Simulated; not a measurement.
**AlN (P6_3mc): Al_N, q = 0**

Wanted: the geometry of Al_N at charge 0 in AlN (P6_3mc), and the states that it brings. We take a cell of 72 host atoms with 1 N taken out and 1 Al put in.

Program: an electronic-structure code. Level of theory: plane-wave PAW DFT, r2SCAN; relaxation and single points of a defect supercell. Results are calculated unless marked as measured.

## (1) The structure

The cell holds 72 atoms: 37 Al and 35 N. Cell: a = 9.320 Å, b = 9.320 Å, c = 9.956 Å, α = 90.0°, β = 90.0°, γ = 120.0°. It derives from AlN (space group P6_3mc). Nearest the centre at fractional (0.556, 0.444, 0.440): Al35 at 0.00 Å, Al26 at 1.89 Å, Al58 at 1.89 Å, Al34 at 1.89 Å, Al33 at 1.90 Å, N28 at 3.07 Å, N32 at 3.07 Å, N60 at 3.07 Å.

As a file:

```xyz
72
Lattice="9.3196 0.0000 0.0000 -4.6598 8.0710 0.0000 0.0000 0.0000 9.9565" Properties=species:S:1:pos:R:3 pbc="T T T"
Al    1.5533    0.8968    2.4852
Al    0.0000    1.7936    4.9743
N     1.5533    0.8968    4.3848
N     0.0000    1.7936    1.8957
Al    1.5533    0.8968    7.4634
Al    0.0000    1.7936    9.9525
N     1.5533    0.8968    9.3631
N     0.0000    1.7936    6.8739
Al    0.0000    3.5871    2.4852
Al   -1.5533    4.4839    4.9743
N     0.0000    3.5871    4.3848
N    -1.5533    4.4839    1.8957
Al    0.0000    3.5871    7.4634
Al   -1.5533    4.4839    9.9525
N     0.0000    3.5871    9.3631
N    -1.5533    4.4839    6.8739
Al   -1.5533    6.2774    2.4852
Al   -3.1065    7.1742    4.9743
N    -1.5533    6.2774    4.3848
N    -3.1065    7.1742    1.8957
Al   -1.5533    6.2774    7.4634
Al   -3.1065    7.1742    9.9525
N    -1.5533    6.2774    9.3631
N    -3.1065    7.1742    6.8739
Al    4.6598    0.8968    2.4852
Al    3.1065    1.7936    4.9743
N     4.6598    0.8968    4.3848
N     3.1065    1.7936    1.8957
Al    4.6598    0.8968    7.4634
Al    3.1065    1.7936    9.9525
N     4.6598    0.8968    9.3631
N     3.1065    1.7936    6.8739
Al    3.1065    3.5871    2.4852
Al    1.5533    4.4839    4.9743
Al    3.1065    3.5871    4.3848
N     1.5533    4.4839    1.8957
Al    3.1065    3.5871    7.4634
Al    1.5533    4.4839    9.9525
N     3.1065    3.5871    9.3631
N     1.5533    4.4839    6.8739
Al    1.5533    6.2774    2.4852
Al    0.0000    7.1742    4.9743
N     1.5533    6.2774    4.3848
N     0.0000    7.1742    1.8957
Al    1.5533    6.2774    7.4634
Al    0.0000    7.1742    9.9525
N     1.5533    6.2774    9.3631
N     0.0000    7.1742    6.8739
Al    7.7663    0.8968    2.4852
Al    6.2130    1.7936    4.9743
N     7.7663    0.8968    4.3848
N     6.2130    1.7936    1.8957
Al    7.7663    0.8968    7.4634
Al    6.2130    1.7936    9.9525
N     7.7663    0.8968    9.3631
N     6.2130    1.7936    6.8739
Al    6.2130    3.5871    2.4852
Al    4.6598    4.4839    4.9743
N     6.2130    3.5871    4.3848
N     4.6598    4.4839    1.8957
Al    6.2130    3.5871    7.4634
Al    4.6598    4.4839    9.9525
N     6.2130    3.5871    9.3631
N     4.6598    4.4839    6.8739
Al    4.6598    6.2774    2.4852
Al    3.1065    7.1742    4.9743
N     4.6598    6.2774    4.3848
N     3.1065    7.1742    1.8957
Al    4.6598    6.2774    7.4634
Al    3.1065    7.1742    9.9525
N     4.6598    6.2774    9.3631
N     3.1065    7.1742    6.8739
```

The host's dielectric constants go in as inputs: (4.49, 4.49, 4.72) for the electrons alone, (8.15, 8.15, 9.65) with the ions, computed on the host (DFPT, PBEsol, on the r2SCAN cell), and a cell off the functional's own equilibrium shifts the ionic part.

The cell's shortest repeat is 9.3 Å.

The run is spin-polarised, with the moment locked to 2 μB.

## (2) Relaxing the atoms, r2SCAN

Random displacements of about 0.05 Å break the site symmetry at the start, so that the relaxation can reach a distorted minimum if there is one. Forces are taken at one point at (¼, ¼, ¼). The moment is locked at 2 μB to get this spin state; other moments, where tried, are runs of their own.

q0_M2.relax/input.yaml reads:

```yaml
crystal:
  lattice:
    - [3.10652185, 3.0e-08, 0.0]
    - [-1.55326095, 2.69032682, 0.0]
    - [0.0, 0.0, 4.97823886]
  atoms:
    - { symbol: Al, position: [0.66666667, 0.33333333, 0.49920333] }
    - { symbol: Al, position: [0.33333333, 0.66666667, 0.99920333] }
    - { symbol: "N", position: [0.66666667, 0.33333333, 0.88079667] }
    - { symbol: "N", position: [0.33333333, 0.66666667, 0.38079667] }
  supercell: [3, 3, 2]
  defects: [{ substitution: { at: 34, symbol: Al } }]
basis:
  ecutwfc: 500
  xc_grid: 2
hamiltonian:
  xc: r2scan
  pseudopotentials: { kind: paw, paw: { folder: soft_1 } }
kpoints:
  mp_grid: { grid: [1, 1, 1], shift: [0.25, 0.25, 0.25] }
magnetization:
  spin_polarized: true
  initial_magnetization: 2
  spin_locking: { lock_magnetization: hard }
scf:
  occupations: { method: fixed }
  max_iter: 80
output:
  forces: true
  charged_corrections: { epsilon: [4.49, 4.49, 4.72], static_epsilon: [8.15, 8.15, 9.65] }
relax:
  f_tol: 0.02
  max_steps: 80
  random_displacement: { amplitude: 0.05, seed: 273 }
checkpoint:
  write: "../q0_M2.relax.run"
  compress: false
  write_wavefunctions: true
  write_every: 100000
```

On the command line:

```bash
dft run input.yaml --threads 4 --pin off --max-ram 7536MiB --backend cpu --events-out ev --progress --plain --runs-dir out
```

Numbers of over 12 decimals in the logs are rounded to 6 here.

Output:

```text
[... repeated set-up lines and file paths are left out, and long positions are rounded to six places ...]
Warning: This run holds its total moment fixed (magnetization.spin_locking.lock_magnetization: hard) and mixes its density by anderson or broyden (scf.mixing.algorithm, typed or taken by auto). [...]
Engine: dft, aarch64-unknown-linux-gnu
Pseudopotentials: kind: paw
Pseudopotential: Al, paw, valence charge 3, recommended cutoff 500 eV (meta_gga), soft_1/Al.paw
Pseudopotential: N, paw, valence charge 5, recommended cutoff 500 eV (meta_gga), soft_1/N.paw
Functional definition: r2SCAN
  parameter k0 = 0.174
  parameter k1 = 0.065
  parameter a1 = 4.9479
  exchange = r2scan_x(k0 = k0, k1 = k1, a1 = a1)
  correlation = r2scan_c
Crystal: 72 atoms, lattice volume = 748.907 Å³
Basis set: ecut = 500 eV, 18913 PW (Γ), exchange–correlation on 144×144×150 points (8 copies of the dense FFT grid, shifted against one another)
Bands: 216, of which v1, the nominal top of the filled ones, is band 143 counted from 1 (142 counted from 0)
Symmetry: 1 space group operations
k-points: 1
Non-local potential: Al, projectors of the file, l = 0: 2, l = 1: 2, l = 2: 1
Non-local potential: N, projectors of the file, l = 0: 2, l = 1: 2, l = 2: 1
PAW form: soft (Blöchl's): semilocal exchange-correlation on the pseudo side does not see the compensation charge
PAW frozen core: Al, regenerated for the run's functional (the file was generated under x = pbe(κ = 0.804, μ = 0.219515), c = pbe(β = 0.066725))
PAW frozen core: N, regenerated for the run's functional (the file was generated under x = pbe(κ = 0.804, μ = 0.219515), c = pbe(β = 0.066725))
PAW one-centre angular grid: Al, 302 points (default); XC on 160 Gauss nodes
PAW one-centre angular grid: N, 302 points (default); XC on 160 Gauss nodes
Initial density: superposition of atomic densities (chi_scale 0.1, normalization cell, long waves kept (reshape's long-wave potential 0.35 eV rms))
Starting moments: Σ|m| = 2 μB on 72 of 72 sites
Initial wavefunctions: pseudopotential atomic-orbital guess
Functional: x = r2scan, c = r2scan; τ floored in thin density (d = 2e-4 eV/Å³)
SCF iter   1: F=—  HF=-33594.402211 eV  |F-HF|=—  |Δ(HF+E_count)|=         —  Δρ=6.55e-2 (↑6.55e-2 ↓6.49e-2)  dr2=1.60e2  dr2_τ=4.56e0  dr2_m=2.23e-1  M=2.000 μB ∫|m|=2.012 μB  β_m=1.20  ethr=3.10e-3  ⟨swp⟩=5.0  Hψ=1424  notcnv=0  defer=140
preconditioner: auto → Resta (q_TF=auto, 2.324 Å⁻¹)  ε∞=3.4  [insulator: Δε(μ)=0.210 eV  Ē_g=14.889 eV  n_scr=144 (ndim 8)  ℏωp=22.9 eV  f_vac=0.000  ε∞_Penn≈3.4]
spin=Collinear: Resta preconditioning applied to the charge; magnetization (m = ρ↑ − ρ↓) channel mixes plain (no charge-response kernel on spin).
SCF iter   2: F=—  HF=-33563.687167 eV  |F-HF|=—  |Δ(HF+E_count)|=    3.07e1  Δρ=3.44e-2 (↑3.44e-2 ↓3.43e-2)  dr2=4.60e1  dr2_τ=3.44e-1  dr2_m=7.47e-3  M=2.000 μB ∫|m|=2.252 μB  β_m=1.20  ethr=3.10e-3  ⟨swp⟩=3.0  Hψ=746  notcnv=0  defer=142  κ⁻¹=1.0e0(r=1)
SCF iter   3: F=—  HF=-33558.804302 eV  |F-HF|=—  |Δ(HF+E_count)|=    4.88e0  Δρ=1.73e-2 (↑1.73e-2 ↓1.73e-2)  dr2=6.34e0  dr2_τ=5.76e-2  dr2_m=2.58e-3  M=2.000 μB ∫|m|=2.370 μB  β_m=1.20  ethr=3.10e-3  ⟨swp⟩=3.0  Hψ=821  notcnv=0  defer=140  κ⁻¹=6.4e-2(r=2)
SCF iter   4: F=—  HF=-33559.293996 eV  |F-HF|=—  |Δ(HF+E_count)|=   4.90e-1  Δρ=1.13e-2 (↑1.13e-2 ↓1.12e-2)  dr2=2.02e0  dr2_τ=2.77e-2  dr2_m=9.48e-4  M=2.000 μB ∫|m|=2.301 μB  β_m=1.20  ethr=2.22e-3  ⟨swp⟩=2.0  Hψ=460  notcnv=0  defer=139  κ⁻¹=8.4e-3(r=3)
SCF iter   5: F=—  HF=-33559.429304 eV  |F-HF|=—  |Δ(HF+E_count)|=   1.35e-1  Δρ=1.89e-3 (↑1.84e-3 ↓1.89e-3)  dr2=1.00e-1  dr2_τ=1.06e-3  dr2_m=7.56e-4  M=2.000 μB ∫|m|=2.215 μB  β_m=1.20  ethr=7.05e-4  ⟨swp⟩=2.5  Hψ=518  notcnv=0  defer=142  κ⁻¹=2.2e-4(r=4)
SCF iter   6: F=—  HF=-33559.434763 eV  |F-HF|=—  |Δ(HF+E_count)|=   5.46e-3  Δρ=7.76e-4 (↑7.52e-4 ↓7.76e-4)  dr2=1.35e-2  dr2_τ=1.53e-4  dr2_m=5.44e-4  M=2.000 μB ∫|m|=2.238 μB  β_m=1.20  ethr=3.50e-5  ⟨swp⟩=2.5  Hψ=670  notcnv=0  defer=142  κ⁻¹=1.2e-4(r=5)
SCF iter   7: F=—  HF=-33559.437819 eV  |F-HF|=—  |Δ(HF+E_count)|=   3.06e-3  Δρ=3.66e-4 (↑3.49e-4 ↓3.66e-4)  dr2=1.95e-3  dr2_τ=2.92e-5  dr2_m=2.86e-5  M=2.000 μB ∫|m|=2.235 μB  β_m=1.20  ethr=4.71e-6  ⟨swp⟩=3.0  Hψ=519  notcnv=0  defer=142  κ⁻¹=1.1e-5(r=6)
SCF iter   8: F=—  HF=-33559.437778 eV  |F-HF|=—  |Δ(HF+E_count)|=   4.12e-5  Δρ=2.02e-4 (↑2.02e-4 ↓1.97e-4)  dr2=7.06e-4  dr2_τ=1.14e-5  dr2_m=3.82e-6  M=2.000 μB ∫|m|=2.227 μB  β_m=1.20  ethr=6.83e-7  ⟨swp⟩=2.0  Hψ=652  notcnv=0  defer=142  κ⁻¹=3.7e-6(r=7)
SCF iter   9: F=—  HF=-33559.437986 eV  |F-HF|=—  |Δ(HF+E_count)|=   2.07e-4  Δρ=5.69e-5 (↑5.69e-5 ↓5.60e-5)  dr2=7.62e-5  dr2_τ=8.93e-7  dr2_m=2.14e-6  M=2.000 μB ∫|m|=2.226 μB  β_m=1.20  ethr=2.47e-7  ⟨swp⟩=2.0  Hψ=512  notcnv=0  defer=142  κ⁻¹=6.4e-7(r=8)
SCF iter  10: F=—  HF=-33559.438006 eV  |F-HF|=—  |Δ(HF+E_count)|=   2.01e-5  Δρ=2.62e-5 (↑2.61e-5 ↓2.62e-5)  dr2=1.82e-5  dr2_τ=1.79e-7  dr2_m=1.13e-7  M=2.000 μB ∫|m|=2.228 μB  β_m=1.20  ethr=2.66e-8  ⟨swp⟩=2.0  Hψ=512  notcnv=0  defer=142  κ⁻¹=3.2e-7(r=8)
SCF iter  11: F=-33559.438002 eV  HF=-33559.438003 eV  |F-HF|=1.08e-6  |Δ(HF+E_count)|=   2.73e-6  Δρ=1.34e-5 (↑1.34e-5 ↓1.25e-5)  dr2=3.29e-6  dr2_τ=5.38e-8  dr2_m=6.89e-8  M=2.000 μB ∫|m|=2.228 μB  ethr=3.50e-9  ⟨swp⟩=3.0  Hψ=942  notcnv=0
SCF 1 converged in 11 iterations: F = -33559.438002 eV  dr2 = 3.29e-6
  greatest PAW one-centre occupation: 0.804 electrons in one spin orbital (limit 2), on the N atom at site 63 (counted from 0), in its partial waves of l = 0
relax step   1: F+E_penalty+E_count = -33559.43800187 eV  Δ(F+E_penalty+E_count) = +0.000e0 eV  max|allowed force component| = 1.217e1 eV/Å  Δτ_max = 0.0000 Å  (11 SCF iters, dr2 threshold 1.00e-5 eV, accepted)
[... the SCF cycles and remarks between the steps are left out from here to the last step ...]
relax step   2: F+E_penalty+E_count = -33566.48857808 eV  Δ(F+E_penalty+E_count) = -7.051e0 eV  max|allowed force component| = 5.099e0 eV/Å  Δτ_max = 0.1944 Å  (7 SCF iters, dr2 threshold 1.00e-4 eV, accepted)
relax step   3: F+E_penalty+E_count = -33569.17078058 eV  Δ(F+E_penalty+E_count) = -2.682e0 eV  max|allowed force component| = 1.096e0 eV/Å  Δτ_max = 0.1979 Å  (8 SCF iters, dr2 threshold 1.00e-4 eV, accepted)
relax step   4: F+E_penalty+E_count = -33569.55453494 eV  Δ(F+E_penalty+E_count) = -3.838e-1 eV  max|allowed force component| = 4.480e-1 eV/Å  Δτ_max = 0.2000 Å  (9 SCF iters, dr2 threshold 7.51e-5 eV, accepted)
[...]
relax step  14: F+E_penalty+E_count = -33569.63894640 eV  Δ(F+E_penalty+E_count) = -1.277e-3 eV  max|allowed force component| = 4.518e-2 eV/Å  Δτ_max = 0.0334 Å  (11 SCF iters, accepted)
relax step  15: F+E_penalty+E_count = -33569.63947282 eV  Δ(F+E_penalty+E_count) = -5.264e-4 eV  max|allowed force component| = 2.132e-2 eV/Å  Δτ_max = 0.0117 Å  (8 SCF iters, accepted)
SCF iter   1: F=—  HF=-33569.640109 eV  |F-HF|=—  |Δ(HF+E_count)|=         —  Δρ=1.97e-4 (↑1.58e-4 ↓1.97e-4)  dr2=9.31e-4  dr2_τ=6.95e-4  dr2_m=2.18e-5  M=2.000 μB ∫|m|=2.210 μB  β_m=1.20  ethr=2.37e-6  ⟨swp⟩=5.0  Hψ=840  notcnv=0  defer=142
SCF iter   2: F=—  HF=-33569.640228 eV  |F-HF|=—  |Δ(HF+E_count)|=   1.19e-4  Δρ=1.58e-4 (↑1.21e-4 ↓1.58e-4)  dr2=6.22e-4  dr2_τ=1.64e-6  dr2_m=7.37e-6  M=2.000 μB ∫|m|=2.210 μB  β_m=1.20  ethr=3.25e-7  ⟨swp⟩=2.0  Hψ=664  notcnv=0  defer=142  κ⁻¹=1.0e0(r=1)
SCF iter   3: F=—  HF=-33569.640287 eV  |F-HF|=—  |Δ(HF+E_count)|=   5.89e-5  Δρ=1.02e-4 (↑8.05e-5 ↓1.02e-4)  dr2=2.93e-4  dr2_τ=6.44e-7  dr2_m=1.62e-6  M=2.000 μB ∫|m|=2.209 μB  β_m=1.20  ethr=2.18e-7  ⟨swp⟩=2.0  Hψ=516  notcnv=0  defer=134  κ⁻¹=1.4e-1(r=2)
SCF iter   4: F=—  HF=-33569.640290 eV  |F-HF|=—  |Δ(HF+E_count)|=   3.59e-6  Δρ=4.89e-5 (↑4.89e-5 ↓4.63e-5)  dr2=9.30e-5  dr2_τ=1.48e-7  dr2_m=9.55e-8  M=2.000 μB ∫|m|=2.209 μB  β_m=1.20  ethr=1.03e-7  ⟨swp⟩=2.5  Hψ=520  notcnv=0  defer=134  κ⁻¹=1.5e-2(r=3)
SCF iter   5: F=—  HF=-33569.639780 eV  |F-HF|=—  |Δ(HF+E_count)|=   5.10e-4  Δρ=1.20e-5 (↑1.20e-5 ↓1.17e-5)  dr2=3.82e-6  dr2_τ=3.33e-8  dr2_m=1.52e-7  M=2.000 μB ∫|m|=2.209 μB  β_m=1.20  ethr=3.25e-8  ⟨swp⟩=2.0  Hψ=514  notcnv=0  defer=134  κ⁻¹=1.1e-3(r=4)
SCF iter   6: F=—  HF=-33569.639781 eV  |F-HF|=—  |Δ(HF+E_count)|=   1.36e-6  Δρ=5.57e-6 (↑5.14e-6 ↓5.57e-6)  dr2=7.45e-7  dr2_τ=5.30e-9  dr2_m=2.84e-8  M=2.000 μB ∫|m|=2.209 μB  β_m=1.20  ethr=1.34e-9  ⟨swp⟩=3.0  Hψ=577  notcnv=0  defer=134  κ⁻¹=6.3e-4(r=5)
SCF iter   7: F=—  HF=-33569.639782 eV  |F-HF|=—  |Δ(HF+E_count)|=   2.99e-7  Δρ=3.12e-6 (↑3.05e-6 ↓3.12e-6)  dr2=2.81e-7  dr2_τ=1.27e-9  dr2_m=1.46e-9  M=2.000 μB ∫|m|=2.209 μB  β_m=1.20  ethr=2.60e-10  ⟨swp⟩=2.5  Hψ=515  notcnv=0  defer=134  κ⁻¹=7.8e-5(r=6)
SCF iter   8: F=-33569.639782 eV  HF=-33569.639782 eV  |F-HF|=2.24e-8  |Δ(HF+E_count)|=   1.22e-7  Δρ=1.19e-6 (↑1.19e-6 ↓1.17e-6)  dr2=3.27e-8  dr2_τ=2.70e-10  dr2_m=7.65e-10  M=2.000 μB ∫|m|=2.209 μB  ethr=3.50e-11  ⟨swp⟩=2.0  Hψ=1240  notcnv=0
SCF 16 converged in 8 iterations: F = -33569.639782 eV  dr2 = 3.27e-8
relax step  16: F+E_penalty+E_count = -33569.63978193 eV  Δ(F+E_penalty+E_count) = -3.091e-4 eV  max|allowed force component| = 1.348e-2 eV/Å  Δτ_max = 0.0060 Å  (8 SCF iters, accepted)
NSCF: frozen V_eff on 1 k-points
the band table was solved once a step of the walk had ended and its energy, with any forces and stress, was formed, with the checks that follow a solve (2372 applications of the Hamiltonian). They found nothing against the state; [...]
iter 1 solved again at ethr=1.15e-11 eV; its pass at ethr=3.10e-3 eV (dr2=3.28e-8 eV) is discarded
SCF iter   1: F=—  HF=-33569.639782 eV  |F-HF|=—  |Δ(HF+E_count)|=         —  Δρ=1.19e-6 (↑1.19e-6 ↓1.17e-6)  dr2=3.27e-8  dr2_τ=2.70e-10  dr2_m=7.63e-10  M=2.000 μB ∫|m|=2.209 μB  β_m=1.20  ethr=1.15e-11  ⟨swp⟩=1.0  Hψ=1204  notcnv=0
SCF iter   2: F=-33569.639782 eV  HF=-33569.639782 eV  |F-HF|=1.40e-8  |Δ(HF+E_count)|=   1.39e-8  Δρ=8.64e-7 (↑8.64e-7 ↓8.58e-7)  dr2=1.85e-8  dr2_τ=9.14e-11  dr2_m=6.35e-11  M=2.000 μB ∫|m|=2.209 μB  ethr=1.14e-11  ⟨swp⟩=3.0  Hψ=837  notcnv=0
SCF 17 converged in 2 iterations: F = -33569.639782 eV  dr2 = 1.85e-8
NSCF: frozen V_eff on 1 k-points
the band table was solved once a step of the walk had ended and its energy, with any forces and stress, was formed, with the checks that follow a solve (1554 applications of the Hamiltonian). They found nothing against the state; [...]
SCF converged after 2 iterations
Stability not checked: this state was not tested for a lower state beside it, because the mixer in use, unlike msr1, does not test its closes by its own steps (another_mixer; see scf.mixing.algorithm and scf.lower_state_search)
Magnetization: 2.0000 μB (144.0000 up, 142.0000 down)
Absolute magnetization: 2.2223 μB (∫|ρ↑−ρ↓|, with the PAW one-centre terms)
Spin contamination: 0.0215 ħ² per cell (⟨S²⟩ above its minimum at these occupations)
Per-site moments (μB) at R_I (Å): [(-0.00026185, 0.774938), (-0.000320813, 0.778961), (0.031585, 0.764580), [... 69 left out ...]
Free energy (F): -33569.639782 eV
Harris-Foulkes:  -33569.639782 eV  (|F-HF|=1.40e-8)
Internal energy: -33569.639782 eV  (E = F + TS)
E sigma→0 (E₀):  -33569.639782 eV
Fermi energy:    9.767622 (↑ 9.606563, ↓ 9.767622) eV
--- Per-component energies (eV) ---
  E_band       = 446.258603
  E_kinetic    = 5595.932534
  E_local      = -7584.040341  (includes V_loc(G=0)·N_el)
  E_nonlocal   = 1555.347359
  E_hartree    = 2864.771760
  E_xc         = -3449.660354
  E_vxc        = -4201.143413  (∫ρ·V_xc dr)
  E_paw        = -22128.699257  (= ΣΔE_a)
  E_vpaw       = -872.456177  (= ΣTr[D̂ρ^β])
  E_aug_tail   = 0.000273  (compensation charges beyond the density's cutoff)
  E_vtau       = 223.074987  (kinetic-family band-sum trace: ∫τ·v_τ [+ j·A + Jᵃ·Aᵃ] dr)
  E_ewald      = -10420.032989
  E_core_change = -3.258768  (= ΣΔE_core)
  E_smearing   = -0.000000  (= −TS)
  E_closure    = -0.000000  (closes the sum)
  Σ components = -33569.639782   (vs F -33569.639782, Δ=0.00e0)
--- Forces (eV/Å), atoms counted from 1 ---
  atom   1  Al     0.00041267     0.00109989     0.00183578
  atom   2  Al    -0.00361731    -0.00088124     0.00494884
  [... 23 atoms left out ...]
  atom  26  Al    -0.00373341    -0.00219137    -0.00236489
  [... 1 atom left out ...]
  atom  28  N     -0.00188746     0.00452480     0.00615650
  [... 3 atoms left out ...]
  atom  32  N     -0.00303278     0.00132539    -0.00168504
  atom  33  Al     0.00199673    -0.00872767    -0.00489843
  atom  34  Al    -0.00541446     0.00671506     0.00445460
  atom  35  Al    -0.00228882     0.00398418    -0.00812286
  [... 4 atoms left out ...]
  atom  40  N     -0.00141496    -0.00107182    -0.00210859
  [... 17 atoms left out ...]
  atom  58  Al     0.00716662     0.00972167     0.00268375
  [... 1 atom left out ...]
  atom  60  N     -0.00337612     0.00100450     0.01476621
  [... 3 atoms left out ...]
  atom  64  N      0.00196293     0.00102909     0.00173858
  [... 8 atoms left out ...]
  max |Σ_I F_I| component: 9.21e-2 eV/Å
--- Band table (eV) ---
  k-point 0 ↑: bands = ["-8.7737", "-8.4785", "-8.4367", "-8.2766", [... 208 left out ...] "17.9627", "18.0209", "18.1086", "18.2914"]
  k-point 0 ↓: bands = ["-8.7572", "-8.4595", "-8.4209", "-8.2553", [... 208 left out ...] "18.0230", "18.0974", "18.2081", "18.3953"]
--- Relaxed structure (16 steps of the walk, 14 accepted, 0 SCFs on fresh bases) ---
  F+E_penalty+E_count = -33569.63978193 eV   max|allowed force component| = 1.348e-2 eV/Å
  atoms:
    - { symbol: Al, position: [0.226094, 0.113269, 0.249259] }
    - { symbol: Al, position: [0.112309, 0.222973, 0.499569] }
    [... 23 atoms left out ...]
    - { symbol: Al, position: [0.428522, 0.190663, 0.520276] }
    [... 1 atom left out ...]
    - { symbol: N, position: [0.438078, 0.209517, 0.171866] }
    [... 3 atoms left out ...]
    - { symbol: N, position: [0.439588, 0.212471, 0.706205] }
    - { symbol: Al, position: [0.555286, 0.444478, 0.184949] }
    - { symbol: Al, position: [0.429072, 0.571418, 0.520054] }
    - { symbol: Al, position: [0.555486, 0.444271, 0.413819] }
    [... 4 atoms left out ...]
    - { symbol: N, position: [0.439674, 0.560544, 0.706078] }
    [... 17 atoms left out ...]
    - { symbol: Al, position: [0.808991, 0.571582, 0.520375] }
    [... 1 atom left out ...]
    - { symbol: N, position: [0.790267, 0.561934, 0.172118] }
    [... 3 atoms left out ...]
    - { symbol: N, position: [0.787962, 0.560843, 0.706366] }
    [... 8 atoms left out ...]
```

Wall time 7.6 min (4 threads of Arm Neoverse V1, shared host); peak memory 2.6 GiB; 30 min of CPU time.

Relaxation path:

```
step  energy less that of the first step (eV)  largest force component (eV/Å)
   1                                   0.0000                         12.1696
   2                                  -7.0506                          5.0994
   3                                  -9.7328                          1.0961
   4                                 -10.1165                          0.4480
   5                                 -10.1761                          0.2312
   6                                 -10.1418                          0.4744
   7                                 -10.1934                          0.0773
   8                                 -10.1826                          0.2700
   9                                 -10.1960                          0.0341
  10                                 -10.1965                          0.0302
  11                                 -10.1970                          0.0270
  12                                 -10.1985                          0.0739
  13                                 -10.1997                          0.0315
  14                                 -10.2009                          0.0452
  15                                 -10.2015                          0.0213
  16                                 -10.2018                          0.0135
```

Relaxation steps 6, 8 were tried and not accepted.

The atoms that moved most (Å, from the sites as typed, ahead of the random displacement, the mean shift of all atoms taken out):

```
atom      dx      dy      dz  length
Al33  -0.001  -0.002  -0.643   0.643
Al26   0.001  -0.257   0.207   0.330
Al58   0.218   0.127   0.208   0.327
Al34  -0.215   0.126   0.205   0.322
Al35   0.002  -0.004  -0.264   0.264
 N28   0.002  -0.105  -0.183   0.211
 N60   0.089   0.049  -0.181   0.207
 N36  -0.084   0.050  -0.182   0.206
```

The largest force component ends at 0.0135 eV/Å, within the tolerance of 0.02 eV/Å. The energy fell by 10.20 eV, counted from the randomly displaced start.

Neighbours of Al35 at the end:

```
atom  distance (Å)
Al33         2.279
Al34         2.304
Al58         2.305
Al26         2.305
 N60         3.063
 N36         3.064
 N28         3.065
 N27         3.147
 N59         3.147
  N3         3.148
 N67         3.152
 N11         3.156
 N43         3.158
```

(Continued in part 2 of 2.)

[Logs are printed without paths, hosts, clocks, repeated set-up lines and the standing remarks that a program may print on its own settings, such as how far it seeks lower states.]

[Hosts, paths, dates, database ids (printed as entryN), source tags and the programs' standing remarks are cut or masked in the printed files.]

[A defect's name tells the site on which it was built; relaxed atoms can leave that site.]

[For some hosts the program warned that the k-mesh of the response run may be too coarse for force constants and the static dielectric constant; such warnings are not shown here.]
